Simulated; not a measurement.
# LiPS3: what the settings do to the optical spectrum, part 2 of 2

How far do the settings move the optical read-outs of LiPS3?

DFT, r2SCAN, plane-wave PAW, default files, scalar-relativistic, independent-particle optical response without local fields.

So far, electronic dielectric constant ε∞, mean over x, y and z (by symmetry where fewer were run): step 2 (spectrum) 5.53.

## (6) Scissors of 1.6 eV

The gap is opened by hand; the transitions move up and the static response falls.

input.yaml reads:

```yaml
crystal:
  lattice:
    - [5.5578, -3.5035, 0.0]
    - [5.5578, 3.5035, 0.0]
    - [-3.7957895619, 0.0, 5.3074392707]
  atoms:
    - { symbol: S, position: [0.6808, 0.6808, 0.0615] }
    - { symbol: S, position: [0.3192, 0.3192, 0.9385] }
    - { symbol: S, position: [0.8022, 0.8022, 0.6739] }
    - { symbol: S, position: [0.1978, 0.1978, 0.3261] }
    - { symbol: S, position: [0.7788, 0.2212, 0.5] }
    - { symbol: S, position: [0.2212, 0.7788, 0.5] }
    - { symbol: P, position: [0.8461, 0.8461, 0.4194] }
    - { symbol: P, position: [0.1539, 0.1539, 0.5806] }
    - { symbol: Li, position: [0.2407, 0.7593, 0.0] }
    - { symbol: Li, position: [0.7593, 0.2407, 0.0] }
kpoints:
  mp_grid: { grid: [5, 5, 5] }
scf:
  occupations: { method: fixed }
hamiltonian:
  xc: r2scan
  pseudopotentials: { kind: paw }
output:
  optics:
    e_range: [0, 14]
    de: 0.05
    sigma: 0.1
    scissors: 1.6
    nscf_kmesh: { grid: [4, 4, 4] }
    bands: { spectra_wanted_up_to: 14 }
```

Run with:

```console
$ dft run input.yaml --threads 4 --pin off --max-ram 8192MiB --backend cpu --events-out ev --progress --plain --runs-dir out
```

Numbers of over 12 decimals in the logs are rounded to 6 here.

What it wrote:

```text
[...]
Crystal: 10 atoms, lattice volume = 206.690 Å³
Basis set: ecut = 500 eV, 5225 PW (Γ), exchange–correlation on 192×192×192 points (64 copies of the dense FFT grid, shifted against one another)
Bands: 36, of which v1, the nominal top of the filled ones, is band 26 counted from 1 (25 counted from 0)
[...]
k-points: 39 of 125
[...]
SCF 1 converged in 10 iterations: F = -7370.253874 eV  dr2 = 3.06e-12
[...]
SCF converged after 10 iterations
Free energy (F): -7370.253874 eV
[...]
Fermi energy:    3.560509 eV
[...]
(head of the table of spectra)
# eps_inf(xx yy zz) = 4.989369 4.124557 4.727003
# eps_inf_bands = all
# eps_inf_summed_bands(xx yy zz) = 4.964388 4.098425 4.702129
# eps_inf_completed(xx yy zz) = 4.989369 4.124557 4.727003
# k_sum = mesh_cells
# eps2_relative_error = 0.0018
# eps_inf_relative_error = 0.0042
# f_sum_n_eff(xx yy zz) = 41.946852 41.623233 42.003721 of n_electrons = 52.000000
# f_sum_n_eff_momentum_only(xx yy zz) = 48.921008 48.485459 49.078130
# n_bands = 75
# n_bands_set_by = photon_energy
# valid_up_to_ev = 19.708329
# evaluated_top_ev = 68.000000
# all_electron_strengths = true
# band_completion = completed
# lanczos_steps = 7
# wanted_up_to_ev = 14.000000
# change_inside_cells = 0.0001 (estimated)
```

The job ended after 2.8 min (4 threads of Intel Xeon at 2.50GHz (Skylake/Cascade Lake), shared host; peak memory 2.4 GiB).

Numbers from this step:

| Item | Value |
| --- | --- |
| electronic dielectric constant ε∞, mean over x, y and z (by symmetry where fewer were run) | 4.614 |
| absorption onset, first axis (α over 10⁴ cm⁻¹, or the direct gap if that lies higher) | 4.160 eV |
| main peak of Im epsilon, first axis | 9.574 eV |
| least direct gap on the mesh | 4.160 eV |
| spectra valid up to | 19.71 eV |

The Im ε, E ∥ x has structure finer than the step of the table below, so its rows give means over 0.5 eV, whole bins alone (the curve runs from 0 to 14 eV). Peaks (eV: height): base run 3.65: 7.55, 7.95: 14.9; scissors of 1.6 eV 5.25: 7.55, 9.55: 14.9.

The runs together, line E ∥ x. Table of Im ε, E ∥ x by photon energy; means over each step:

```
photon energy (eV)  base run  scissors of 1.6 eV
               2.0         0                   0
               2.5     0.304                   0
               3.0      2.28                   0
               3.5      5.41                   0
               4.0      5.89              0.0770
               4.5      5.33                1.94
               5.0      5.39                4.51
               5.5      5.16                6.41
               6.0      3.86                5.12
               6.5      3.97                5.47
               7.0      5.27                5.30
               7.5      8.02                4.09
               8.0      12.9                3.74
               8.5      7.51                5.01
               9.0      5.54                7.27
               9.5      4.87                12.6
              10.0      4.15                8.49
              10.5      3.58                5.88
              11.0      2.81                4.87
              11.5      2.26                4.36
              12.0      1.66                3.64
              12.5      1.41                2.94
              13.0      1.15                2.38
              13.5     0.970                1.77
```

ε∞ goes from 5.53 to 4.61, the least direct gap goes from 2.56 to 4.16 eV, the onset goes from 2.58 to 4.16 eV and the main peak goes from 7.97 to 9.57 eV, at about the same cost.

## (7) Scissors of 2 eV

Edit input.yaml of step 6 so:

```diff
@@ -28,3 +28,3 @@
     sigma: 0.1
-    scissors: 1.6
+    scissors: 2.0
     nscf_kmesh: { grid: [4, 4, 4] }
```

What it wrote:

```text
[...]
Crystal: 10 atoms, lattice volume = 206.690 Å³
Basis set: ecut = 500 eV, 5225 PW (Γ), exchange–correlation on 192×192×192 points (64 copies of the dense FFT grid, shifted against one another)
Bands: 36, of which v1, the nominal top of the filled ones, is band 26 counted from 1 (25 counted from 0)
[...]
k-points: 39 of 125
[...]
SCF 1 converged in 10 iterations: F = -7370.253874 eV  dr2 = 3.06e-12
[...]
SCF converged after 10 iterations
Free energy (F): -7370.253874 eV
[...]
Fermi energy:    3.560509 eV
[...]
(head of the table of spectra)
# eps_inf(xx yy zz) = 4.793884 3.988390 4.553540
# eps_inf_bands = all
# eps_inf_summed_bands(xx yy zz) = 4.769186 3.962556 4.528945
# eps_inf_completed(xx yy zz) = 4.793884 3.988390 4.553540
# k_sum = mesh_cells
# eps2_relative_error = 0.0018
# eps_inf_relative_error = 0.0043
# f_sum_n_eff(xx yy zz) = 41.946852 41.623233 42.003721 of n_electrons = 52.000000
# f_sum_n_eff_momentum_only(xx yy zz) = 48.921008 48.485459 49.078130
# n_bands = 75
# n_bands_set_by = photon_energy
# valid_up_to_ev = 20.108329
# evaluated_top_ev = 68.400000
# all_electron_strengths = true
# band_completion = completed
# lanczos_steps = 7
# wanted_up_to_ev = 14.000000
# change_inside_cells = 0.0001 (estimated)
```

Wall time 2.9 min (4 threads); peak memory 2.3 GiB; 11 min of CPU time.

Numbers from this step:

| Property | Result |
| --- | --- |
| electronic dielectric constant ε∞, mean over x, y and z (by symmetry where fewer were run) | 4.445 |
| absorption onset, first axis (α over 10⁴ cm⁻¹, or the direct gap if that lies higher) | 4.560 eV |
| main peak of Im epsilon, first axis | 9.974 eV |
| least direct gap on the mesh | 4.560 eV |
| spectra valid up to | 20.11 eV |

The runs together, line E ∥ x. Im ε, E ∥ x against photon energy; read off at these points:

```
photon energy (eV)  base run  scissors of 2 eV
             2.250         0                 0
             2.500    0.0243                 0
             2.750      1.61                 0
             3.000      2.04                 0
             3.250      2.96                 0
             3.500      5.54                 0
             3.650      7.55                 0
             3.750      6.98                 0
             4.000      6.28                 0
             4.250      4.63                 0
             4.500      5.50            0.0243
             4.750      5.87              1.61
             5.000      5.24              2.04
             5.250      5.60              2.96
             5.500      5.05              5.54
             5.650      4.81              7.55
             5.750      4.57              6.98
             6.000      3.79              6.28
             6.250      3.49              4.63
             6.500      3.90              5.50
             6.750      4.86              5.87
             7.000      5.00              5.24
             7.250      6.12              5.60
             7.500      7.91              5.05
             7.750      10.4              4.57
             7.950      14.9              3.85
             8.000      14.9              3.79
             8.250      10.3              3.49
             8.500      7.04              3.90
             8.750      6.42              4.87
             9.000      5.49              5.00
             9.250      4.52              6.12
             9.500      5.35              7.91
             9.750      4.46              10.4
             9.950      4.60              14.9
            10.000      4.28              14.9
            10.250      3.59              10.3
            10.500      3.71              7.04
            10.750      3.09              6.42
            11.000      2.83              5.50
            11.250      2.58              4.52
            11.500      2.25              5.35
            11.750      1.92              4.46
            12.000      1.68              4.28
            12.250      1.46              3.59
            12.500      1.43              3.71
            12.750      1.35              3.09
            13.000      1.14              2.83
            13.250      1.01              2.58
            13.500     0.958              2.25
            13.750     0.944              1.92
            14.000     0.882              1.68
```

ε∞ goes from 5.53 to 4.45, the least direct gap goes from 2.56 to 4.56 eV, the onset goes from 2.58 to 4.56 eV and the main peak goes from 7.97 to 9.97 eV, at about the same cost.

## (8) Cost and result

Times are for 4 threads of Intel Xeon at 2.50GHz (Skylake/Cascade Lake), shared host. The series side by side:

```
no.                 run  least direct gap on the mesh (eV)  absorption onset, first axis (α over 10⁴ cm⁻¹, or the direct gap if that lies higher) (eV)  electronic dielectric constant ε∞, mean over x, y and z (by symmetry where fewer were run)  main peak of Im epsilon, first axis (eV)     time  memory (GiB)
  1            spectrum                              2.560                                                                                       2.581                                                                                       5.530                                     7.974  3.2 min           2.4
  2  scissors of 0.4 eV                              2.960                                                                                       2.973                                                                                       5.253                                     8.374  3.1 min           2.4
  3  scissors of 0.8 eV                              3.360                                                                                       3.367                                                                                       5.013                                     8.774    3 min           2.3
  4  scissors of 1.2 eV                              3.760                                                                                       3.762                                                                                       4.802                                     9.174  2.9 min           2.4
  5  scissors of 1.6 eV                              4.160                                                                                       4.160                                                                                       4.614                                     9.574  2.8 min           2.4
  6    scissors of 2 eV                              4.560                                                                                       4.560                                                                                       4.445                                     9.974  2.9 min           2.3
```

## (9) Outcome

```yaml
electronic_dielectric_constant_eps_infinity_mean_over_x_y_and_z_by_symmetry_where_fewer_were_run_independent_particles: 5.53
absorption_onset_first_axis_alpha_over_1e4_cm_minus1_or_the_direct_gap_if_that_lies_higher: 2.58 eV
main_peak_of_im_epsilon_first_axis: 7.97 eV
photocurrent_from_vertical_transitions_in_a_film_500_nm_thick_on_a_perfect_mirror_two_passes_am1p5g_no_front_reflection_all_carriers_collected: 5.24 mA/cm²
```

**Reading.** ε∞ moves most in “scissors of 2 eV” (-20 %), “scissors of 1.6 eV” (-17 %) and “scissors of 1.2 eV” (-13 %). The absorption coefficient passes 10⁴ cm⁻¹ at 2.58 eV, inside the visible range. Across the runs of step 8 the least direct gap on the mesh runs from 2.56 eV (spectrum) to 4.56 eV (scissors of 2 eV). Excitons and phonon-assisted transitions are missing, and so are local fields; r2SCAN gaps are as a rule too small, which pulls the onset down and ε∞ up. In the base run ε includes the program's bounded estimate of what the bands above those summed add.

[Logs are printed without paths, hosts, clocks, repeated set-up lines and the standing remarks that a program may print on its own settings, such as how far it seeks lower states.]

[Hosts, paths, dates, database ids (printed as entryN), source tags and the programs' standing remarks are cut or masked in the printed files.]
